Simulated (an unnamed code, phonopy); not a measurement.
# ZnO (zincite): energy less the reference against volume, fitted and tested on a withheld row

System: ZnO (zincite), 2 Zn and 2 O in the cell, space group P6_3mc. From the study “ZnO (zincite, P6_3mc): a volume series of phonon spectra”.

Method: DFT LDA, scalar-relativistic, plane waves, PAW (unnamed code). Settings shared by all rows: cutoff 420 eV. The log warns that the k-mesh is coarse for the response calculation and asks for a check on a denser one.

The table, with one value held back:

| volume (Å³/atom) | energy less the reference (meV/atom) |
| --- | --- |
| 10.99 | 5.44 |
| 11.16 | 1.31 |
| 11.33 | 0.00 |
| 11.5 | 1.23 |
| 11.67 | ? |
| 11.897 | 13.00 |

Fit the rows given and predict the energy less the reference at volume = 11.67 Å³/atom.

**Law.** Energy against volume follows the Birch–Murnaghan form, which is a polynomial in the Eulerian strain: second order (which fixes B′ at 4), a parabola in t = (V/11.5)^(−2/3) − 1. In symbols, E = c0 + c1 t + c2 t², with energy less the reference in meV/atom.

**Fit.** Least squares on 5 rows gives c0 = 1.2163, c1 = -246.983 and c2 = 12511.6.

```
volume (Å³/atom)          t  computed     fit  computed − fit
           10.99   0.030703      5.44   5.427           0.013
           11.16   0.020209      1.31   1.335          -0.025
           11.33  0.0099781      0.00  -0.002           0.002
            11.5          0      1.23   1.216           0.014
          11.897  -0.022372     13.00  13.004          -0.004
```

The slope vanishes at t = 0.00987, so the minimum lies at V = 11.5 × (1 + t)^(−3/2) = 11.33 Å³/atom. There B = V d²E/dV² = (4/9)(1 + t)² (d²E/dt²) / V = 160 GPa.

**Prediction.** At volume = 11.67 Å³/atom, t = -0.0097352, so the law predicts 4.807 meV/atom. The computed value is 4.89 meV/atom, 0.083 above the prediction. The row lies between fitted rows, so this is an interpolation. The miss is 6 times the rms residual of the fit, 0.014.

Wall times in the study that this comes from, which may hold more runs than are used here (unnamed code, LDA, ZnO, 4 atoms, cutoff 420 eV), all on 4 threads of Arm Neoverse V2, shared host:

| run | k-mesh | q-mesh | runs | wall time |
| --- | --- | --- | --- | --- |
| SCF | 6×6×4 | – | 1 | 1.1 s |
| cell relaxation | 9×9×6 | – | 7 | 2.6 to 8.3 s each |
| DFPT phonons | 9×9×6 | 3×3×2 | 6 | 3.9 to 4.2 min each |

[Logs are printed without paths, hosts, clocks, repeated set-up lines and the standing remarks that a program may print on its own settings, such as how far it seeks lower states.]

[Hosts, paths, dates, database ids (printed as entryN), source tags and the programs' standing remarks are cut or masked in the printed files.]

[A step with changed settings may run another functional than the one named; its input shows which.]
